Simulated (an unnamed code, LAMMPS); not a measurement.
# Local environments in glassy 79TiO2-21SiO2 (mol %) (99 atoms)

Density of this cell: 2.82 g/cm³. The cell holds 99 atoms: 26 Ti, 7 Si and 66 O. Cell: a = 11.376 Å, b = 11.376 Å, c = 11.376 Å, α = 90.0°, β = 90.0°, γ = 90.0°. 99 atoms (26 Ti, 7 Si, 66 O) placed at random at 3.23 g/cm³, melted at 4000 K for 10 ps at fixed volume with the Morse and Coulomb pair potential with partial charges (Pedone, Malavasi, Menziani, Cormack and Segre, J. Phys. Chem. B 110, 11780 (2006)). Quenched from 4000 K to 300 K at 50 K/ps and fixed volume, held 10 ps at zero pressure.

Method: Kohn-Sham DFT, PBE, PAW (set soft_2), plane waves (unnamed code; cutoff 420 eV, Γ point, gaussian smearing of 0.025 eV), at the geometry as built.

The whole cell was solved; only parts of it are printed.

The surroundings of O66, which has 3 bonded neighbours where the commonest count for O is 2, nearest first, numbered as they follow in the input and with coordinates relative to it.

| atom | x | y | z | distance (Å) | bonds | Löwdin charge (e) | Fx | Fy | Fz (eV/Å) |
| --- | --- | --- | --- | --- | --- | --- | --- | --- | --- |
| O66 | 0.00 | 0.00 | 0.00 | 0.00 | 3 | -0.69 | 0.32 | -0.45 | 0.53 |
| Ti19 | 0.61 | 0.00 | -1.76 | 1.87 | 4 | 1.30 | -0.45 | 1.05 | 1.19 |
| Ti26 | 0.34 | 1.18 | 1.45 | 1.90 | 5 | 1.34 | 0.40 | -0.79 | -2.10 |
| Ti11 | -1.62 | -1.32 | 0.62 | 2.18 | 5 | 1.34 | -2.14 | 1.67 | -1.64 |
| O75 | -2.15 | 0.47 | 1.15 | 2.48 | 3 | -0.65 | 0.18 | 0.52 | 0.54 |
| O59 | 2.13 | 0.87 | 1.50 | 2.74 | 2 | -0.57 | -0.82 | -0.15 | 0.03 |
| O69 | -0.44 | 1.20 | -2.56 | 2.86 | 2 | -0.61 | 0.73 | 1.73 | 0.42 |
| O57 | -0.55 | -2.74 | 0.73 | 2.89 | 2 | -0.60 | 0.16 | -0.28 | -0.39 |
| O62 | -0.01 | -1.37 | -2.61 | 2.95 | 2 | -0.59 | 0.45 | -1.05 | -0.25 |
| O61 | -2.48 | -1.32 | -1.02 | 2.99 | 2 | -0.71 | 2.18 | -0.87 | 1.21 |
| O67 | -0.08 | 0.48 | 2.97 | 3.01 | 2 | -0.55 | 0.29 | -0.48 | 0.51 |
| O36 | -0.15 | 2.85 | 1.07 | 3.05 | 2 | -0.70 | -0.21 | 2.45 | -0.56 |
| O93 | 2.35 | 0.29 | -1.92 | 3.05 | 2 | -0.67 | 2.19 | 0.57 | -0.40 |
| O78 | -2.94 | -2.01 | 1.66 | 3.93 | 2 | -0.60 | -0.03 | 0.88 | 0.44 |
| Si32 | -3.70 | -0.57 | -1.77 | 4.14 | 4 | 1.69 | 1.21 | 1.69 | 1.22 |
| Ti20 | -3.89 | 0.91 | 1.12 | 4.15 | 4 | 1.30 | 1.25 | -4.01 | 0.07 |
| O84 | 4.18 | -0.10 | 0.06 | 4.18 | 2 | -0.59 | 1.08 | -0.84 | 0.52 |
| Ti14 | 3.78 | 0.27 | 1.77 | 4.19 | 4 | 1.33 | -0.31 | 0.42 | -1.37 |
| Ti15 | 0.57 | -4.03 | 1.12 | 4.22 | 4 | 1.39 | 2.78 | 0.60 | 0.33 |
| Ti23 | -1.75 | 1.16 | -3.77 | 4.32 | 4 | 1.32 | 0.02 | -1.54 | 1.01 |
| O51 | -3.14 | 0.31 | -3.00 | 4.36 | 2 | -0.72 | -1.04 | -0.09 | 0.24 |
| O85 | -4.33 | 0.38 | -0.56 | 4.38 | 2 | -0.73 | -1.00 | 0.09 | -1.02 |

The column of bonds counts only the pairs O-Ti within 2.64 Å, O-Si within 2.08 Å; other neighbours, such as metal atoms beside each other in a compound, aren't counted, and periodic images can show an atom twice.

The surroundings of Ti20, which bears the longest force, nearest first, numbered as they follow in the input and with coordinates relative to it.

| atom | x | y | z | distance (Å) | bonds | Löwdin charge (e) | Fx | Fy | Fz (eV/Å) |
| --- | --- | --- | --- | --- | --- | --- | --- | --- | --- |
| Ti20 | 0.00 | 0.00 | 0.00 | 0.00 | 4 | 1.30 | 1.25 | -4.01 | 0.07 |
| O73 | -0.21 | 1.66 | 0.00 | 1.67 | 2 | -0.53 | -0.88 | 1.98 | 0.76 |
| O75 | 1.74 | -0.44 | 0.03 | 1.80 | 3 | -0.65 | 0.18 | 0.52 | 0.54 |
| O85 | -0.43 | -0.53 | -1.67 | 1.81 | 2 | -0.73 | -1.00 | 0.09 | -1.02 |
| O38 | -0.75 | -0.81 | 1.50 | 1.87 | 2 | -0.67 | -1.17 | -0.26 | 0.34 |
| O78 | 0.96 | -2.92 | 0.54 | 3.12 | 2 | -0.60 | -0.03 | 0.88 | 0.44 |
| Ti11 | 2.27 | -2.22 | -0.49 | 3.22 | 5 | 1.34 | -2.14 | 1.67 | -1.64 |
| Si32 | 0.20 | -1.47 | -2.88 | 3.24 | 4 | 1.69 | 1.21 | 1.69 | 1.22 |
| Ti22 | -0.06 | 3.36 | -0.37 | 3.38 | 4 | 1.34 | 1.45 | 0.44 | -1.91 |
| O61 | 1.41 | -2.22 | -2.14 | 3.39 | 2 | -0.71 | 2.18 | -0.87 | 1.21 |
| Ti16 | -0.22 | -1.14 | 3.19 | 3.40 | 4 | 1.38 | 0.35 | 0.52 | 0.39 |
| O42 | 1.34 | -0.03 | 3.18 | 3.45 | 3 | -0.66 | 0.17 | -1.05 | -0.79 |
| O65 | -3.16 | 0.99 | 1.20 | 3.52 | 2 | -0.72 | 1.35 | 0.50 | 0.64 |
| O84 | -3.30 | -1.01 | -1.06 | 3.61 | 2 | -0.59 | 1.08 | -0.84 | 0.52 |
| Ti14 | -3.70 | -0.63 | 0.65 | 3.81 | 4 | 1.33 | -0.31 | 0.42 | -1.37 |
| O55 | 1.72 | 3.61 | -0.28 | 4.00 | 2 | -0.71 | -0.43 | 0.27 | 0.90 |
| O66 | 3.89 | -0.91 | -1.12 | 4.15 | 3 | -0.69 | 0.32 | -0.45 | 0.53 |
| O81 | -3.16 | 1.48 | -2.29 | 4.18 | 2 | -0.58 | 1.13 | 0.10 | 0.01 |
| O48 | -0.82 | -2.62 | -3.18 | 4.20 | 2 | -0.72 | -2.13 | -1.10 | -1.22 |
| O39 | -0.44 | 3.59 | -2.13 | 4.20 | 2 | -0.73 | -0.34 | -0.51 | -0.86 |
| O36 | 3.74 | 1.94 | -0.05 | 4.21 | 2 | -0.70 | -0.21 | 2.45 | -0.56 |
| O51 | 0.75 | -0.60 | -4.12 | 4.23 | 2 | -0.72 | -1.04 | -0.09 | 0.24 |
| Ti25 | -3.28 | -0.23 | -2.67 | 4.24 | 4 | 1.37 | -2.15 | -0.19 | -0.15 |
| Ti26 | 4.23 | 0.27 | 0.33 | 4.26 | 5 | 1.34 | 0.40 | -0.79 | -2.10 |
| O67 | 3.81 | -0.42 | 1.86 | 4.26 | 2 | -0.55 | 0.29 | -0.48 | 0.51 |
| O49 | -0.29 | 2.17 | 3.72 | 4.32 | 2 | -0.59 | -0.19 | -0.05 | 0.08 |
| Ti10 | 1.50 | 1.86 | 3.75 | 4.45 | 5 | 1.33 | 1.12 | -0.40 | 0.74 |
| O56 | -0.92 | 4.30 | 0.77 | 4.47 | 2 | -0.59 | -0.83 | 1.09 | 1.70 |
| Ti24 | 0.00 | -4.43 | 0.73 | 4.49 | 4 | 1.31 | 0.30 | -0.28 | 0.53 |
| O99 | -3.74 | -2.19 | 1.52 | 4.59 | 2 | -0.62 | 0.39 | -0.03 | 0.93 |
| O98 | -0.02 | -2.83 | 3.72 | 4.68 | 2 | -0.60 | 0.49 | -0.16 | -0.23 |
| Ti5 | 3.07 | -0.90 | 3.41 | 4.68 | 5 | 1.34 | -0.60 | 1.13 | 1.87 |
| O92 | -0.64 | -4.58 | -0.92 | 4.71 | 2 | -0.61 | -0.39 | -0.07 | -1.78 |
| Si33 | 3.29 | 3.49 | -0.50 | 4.82 | 4 | 1.72 | 0.64 | -0.05 | -0.96 |
| O76 | -0.96 | -0.53 | 4.75 | 4.87 | 2 | -0.70 | 0.58 | 0.02 | -0.20 |
| Si31 | -4.13 | 2.29 | 1.27 | 4.89 | 4 | 1.69 | -0.02 | 0.47 | 1.84 |
| O77 | -2.47 | -0.38 | -4.27 | 4.95 | 2 | -0.72 | 1.17 | -0.38 | -0.46 |
| O57 | 3.34 | -3.65 | -0.39 | 4.96 | 2 | -0.60 | 0.16 | -0.28 | -0.39 |
| O44 | 1.86 | 3.48 | 3.08 | 5.01 | 2 | -0.60 | 0.40 | -0.65 | -0.45 |
| O69 | 3.46 | 0.29 | -3.68 | 5.06 | 2 | -0.61 | 0.73 | 1.73 | 0.42 |
| O54 | 2.96 | -2.69 | 3.11 | 5.07 | 2 | -0.54 | -1.72 | 0.55 | -0.42 |
| Ti2 | -1.37 | -4.23 | -2.59 | 5.15 | 4 | 1.39 | 1.62 | -0.17 | 1.84 |
| O97 | -3.34 | 3.68 | 1.58 | 5.21 | 2 | -0.72 | -0.32 | -0.05 | 0.67 |
| O64 | 3.48 | 1.42 | 3.72 | 5.29 | 3 | -0.69 | 1.15 | -0.04 | -0.12 |
| Ti8 | -3.99 | 2.99 | -1.78 | 5.29 | 4 | 1.39 | -1.29 | -0.17 | -0.64 |
| O40 | -1.32 | -4.79 | 1.87 | 5.31 | 2 | -0.62 | -0.90 | 0.76 | 0.91 |
| Ti23 | 2.14 | 0.25 | -4.89 | 5.35 | 4 | 1.32 | 0.02 | -1.54 | 1.01 |
| O59 | -5.35 | -0.04 | 0.38 | 5.37 | 2 | -0.57 | -0.82 | -0.15 | 0.03 |
| O46 | -4.72 | 2.58 | -0.19 | 5.38 | 2 | -0.70 | -1.43 | -0.14 | -1.20 |
| Ti19 | 4.50 | -0.90 | -2.88 | 5.42 | 4 | 1.30 | -0.45 | 1.05 | 1.19 |

The column of bonds counts only the pairs O-Ti within 2.64 Å, O-Si within 2.08 Å; other neighbours, such as metal atoms beside each other in a compound, aren't counted, and periodic images can show an atom twice.

Local excerpt of 22 atoms (numbers count through the whole input) about Si33, one of the 7 Si atoms; x, y, z are measured from there.

| atom | x | y | z | distance (Å) | bonds | Löwdin charge (e) | Fx | Fy | Fz (eV/Å) |
| --- | --- | --- | --- | --- | --- | --- | --- | --- | --- |
| Si33 | 0.00 | 0.00 | 0.00 | 0.00 | 4 | 1.72 | 0.64 | -0.05 | -0.96 |
| O55 | -1.57 | 0.12 | 0.21 | 1.59 | 2 | -0.71 | -0.43 | 0.27 | 0.90 |
| O43 | 0.16 | 0.42 | -1.58 | 1.65 | 2 | -0.81 | 0.85 | -1.01 | 1.00 |
| O83 | 0.84 | 1.25 | 0.69 | 1.66 | 2 | -0.68 | -1.10 | -2.31 | 0.82 |
| O36 | 0.45 | -1.54 | 0.45 | 1.67 | 2 | -0.70 | -0.21 | 2.45 | -0.56 |
| Si28 | -0.21 | 1.20 | -2.93 | 3.17 | 4 | 1.75 | 0.23 | -0.08 | 0.76 |
| Ti15 | 1.17 | 2.96 | 0.50 | 3.22 | 4 | 1.39 | 2.78 | 0.60 | 0.33 |
| Ti22 | -3.35 | -0.12 | 0.12 | 3.35 | 4 | 1.34 | 1.45 | 0.44 | -1.91 |
| Ti26 | 0.94 | -3.21 | 0.83 | 3.45 | 5 | 1.34 | 0.40 | -0.79 | -2.10 |
| O46 | 3.37 | -0.91 | 0.31 | 3.50 | 2 | -0.70 | -1.43 | -0.14 | -1.20 |
| O63 | -1.74 | 0.89 | -3.23 | 3.77 | 2 | -0.80 | -1.93 | -0.94 | -0.95 |
| O52 | -1.98 | 2.49 | 2.05 | 3.78 | 2 | -0.62 | 0.42 | -0.08 | -1.39 |
| O44 | -1.43 | 0.00 | 3.58 | 3.85 | 2 | -0.60 | 0.40 | -0.65 | -0.45 |
| O87 | 2.61 | 2.87 | -0.64 | 3.94 | 2 | -0.72 | -2.48 | 0.64 | -0.98 |
| O45 | -0.16 | 2.80 | -2.80 | 3.97 | 2 | -0.70 | 0.49 | 0.13 | 1.28 |
| O73 | -3.50 | -1.83 | 0.49 | 3.98 | 2 | -0.53 | -0.88 | 1.98 | 0.76 |
| O39 | -3.73 | 0.11 | -1.64 | 4.08 | 2 | -0.73 | -0.34 | -0.51 | -0.86 |
| Ti12 | -1.37 | 1.77 | 3.52 | 4.17 | 4 | 1.27 | -2.71 | -1.35 | -0.37 |
| O90 | 0.83 | 0.79 | -4.04 | 4.20 | 2 | -0.75 | 1.79 | -0.56 | -1.68 |
| O91 | 3.14 | -0.18 | -2.79 | 4.20 | 2 | -0.60 | -0.14 | -0.46 | 0.20 |
| O57 | 0.05 | 4.24 | 0.11 | 4.24 | 2 | -0.60 | 0.16 | -0.28 | -0.39 |
| O75 | -1.55 | -3.93 | 0.53 | 4.25 | 3 | -0.65 | 0.18 | 0.52 | 0.54 |

The column of bonds counts only the pairs O-Ti within 2.64 Å, O-Si within 2.08 Å; other neighbours, such as metal atoms beside each other in a compound, aren't counted, and periodic images can show an atom twice.

The surroundings of O43, whose charge lies farthest from its element's mean, nearest first, numbered as they follow in the input and with coordinates relative to it.

| atom | x | y | z | distance (Å) | bonds | Löwdin charge (e) | Fx | Fy | Fz (eV/Å) |
| --- | --- | --- | --- | --- | --- | --- | --- | --- | --- |
| O43 | 0.00 | 0.00 | 0.00 | 0.00 | 2 | -0.81 | 0.85 | -1.01 | 1.00 |
| Si28 | -0.37 | 0.78 | -1.35 | 1.60 | 4 | 1.75 | 0.23 | -0.08 | 0.76 |
| Si33 | -0.16 | -0.42 | 1.58 | 1.65 | 4 | 1.72 | 0.64 | -0.05 | -0.96 |
| O55 | -1.74 | -0.30 | 1.80 | 2.52 | 2 | -0.71 | -0.43 | 0.27 | 0.90 |
| O83 | 0.68 | 0.83 | 2.28 | 2.52 | 2 | -0.68 | -1.10 | -2.31 | 0.82 |
| O63 | -1.90 | 0.48 | -1.64 | 2.56 | 2 | -0.80 | -1.93 | -0.94 | -0.95 |
| O90 | 0.67 | 0.38 | -2.46 | 2.58 | 2 | -0.75 | 1.79 | -0.56 | -1.68 |
| O45 | -0.32 | 2.39 | -1.22 | 2.70 | 2 | -0.70 | 0.49 | 0.13 | 1.28 |
| O36 | 0.29 | -1.96 | 2.03 | 2.84 | 2 | -0.70 | -0.21 | 2.45 | -0.56 |
| O91 | 2.98 | -0.59 | -1.21 | 3.27 | 2 | -0.60 | -0.14 | -0.46 | 0.20 |
| Ti15 | 1.01 | 2.54 | 2.09 | 3.44 | 4 | 1.39 | 2.78 | 0.60 | 0.33 |
| O87 | 2.45 | 2.46 | 0.95 | 3.60 | 2 | -0.72 | -2.48 | 0.64 | -0.98 |
| Ti3 | 2.49 | -0.01 | -2.82 | 3.76 | 4 | 1.37 | -2.25 | 0.98 | 1.84 |
| Si30 | -3.52 | 0.37 | -1.50 | 3.84 | 4 | 1.74 | 0.81 | -0.08 | 1.09 |
| O39 | -3.89 | -0.31 | -0.05 | 3.90 | 2 | -0.73 | -0.34 | -0.51 | -0.86 |
| Ti22 | -3.51 | -0.54 | 1.71 | 3.94 | 4 | 1.34 | 1.45 | 0.44 | -1.91 |
| O69 | 0.00 | -3.61 | -1.60 | 3.95 | 2 | -0.61 | 0.73 | 1.73 | 0.42 |
| O46 | 3.20 | -1.33 | 1.89 | 3.95 | 2 | -0.70 | -1.43 | -0.14 | -1.20 |
| Ti8 | 3.93 | -0.92 | 0.30 | 4.05 | 4 | 1.39 | -1.29 | -0.17 | -0.64 |
| O57 | -0.11 | 3.83 | 1.69 | 4.18 | 2 | -0.60 | 0.16 | -0.28 | -0.39 |
| Ti26 | 0.78 | -3.63 | 2.41 | 4.43 | 5 | 1.34 | 0.40 | -0.79 | -2.10 |
| Ti13 | -0.36 | 3.75 | -2.34 | 4.43 | 4 | 1.34 | -1.85 | 0.43 | -0.30 |
| O94 | 4.44 | 0.73 | 0.64 | 4.54 | 2 | -0.69 | 1.53 | 0.05 | -0.20 |

The column of bonds counts only the pairs O-Ti within 2.64 Å, O-Si within 2.08 Å; other neighbours, such as metal atoms beside each other in a compound, aren't counted, and periodic images can show an atom twice.

Neighbours are counted within 2.64 Å (O-Ti), 2.08 Å (O-Si).

Length of the force by element and coordination:

| element | coordination | atoms | mean length of the force (eV/Å) | spread | least | most |
| --- | --- | --- | --- | --- | --- | --- |
| O | all | 66 | 1.46 | 0.642 | 0.216 | 3.12 |
| O | 2 | 60 | 1.50 | 0.659 | 0.216 | 3.12 |
| O | 3 | 6 | 1.10 | 0.244 | 0.761 | 1.33 |
| Si | all | 7 | 1.75 | 0.613 | 0.798 | 2.54 |
| Ti | all | 26 | 2.08 | 0.832 | 0.659 | 4.20 |
| Ti | 4 | 20 | 1.99 | 0.870 | 0.659 | 4.20 |
| Ti | 5 | 6 | 2.39 | 0.596 | 1.40 | 3.17 |

Löwdin charges by element and coordination (they lack the spilled electrons, 0.038 e an atom on average):

| element | coordination | atoms | mean charge (e) | spread | least | most |
| --- | --- | --- | --- | --- | --- | --- |
| O | all | 66 | -0.655 | 0.0629 | -0.808 | -0.532 |
| O | 2 | 60 | -0.653 | 0.0653 | -0.808 | -0.532 |
| O | 3 | 6 | -0.674 | 0.0196 | -0.695 | -0.651 |
| Si | all | 7 | 1.71 | 0.0232 | 1.69 | 1.75 |
| Ti | all | 26 | 1.34 | 0.0316 | 1.27 | 1.39 |
| Ti | 4 | 20 | 1.35 | 0.034 | 1.27 | 1.39 |
| Ti | 5 | 6 | 1.33 | 0.0154 | 1.30 | 1.34 |

The quench rate of 50 K/ps is many orders above laboratory rates, so the cell is likely richer in defects and strain than a real sample. The force components of 1.0 eV/Å r.m.s. hold both thermal displacement and the mismatch between the potential that made the cell and DFT. The network of bonds at the start is that of the classical potential that made the cell, and needn't be the one that DFT or experiment would give. Only the Γ point is sampled, in a cell whose shortest periodic width is 11 Å. The Löwdin charges lack the electrons that the projection spills, 0.038 e an atom on average.

Cost of the run (unnamed code, SCF and DOS, PBE, Ti26Si7O66, 99 atoms, k-mesh 1×1×1, cutoff 420 eV): 20 s of wall time on 4 threads of AMD EPYC 9R14 (Zen 4), shared host.

[Hosts, paths, dates, database ids (printed as entryN), source tags and the programs' standing remarks are cut or masked in the printed files.]
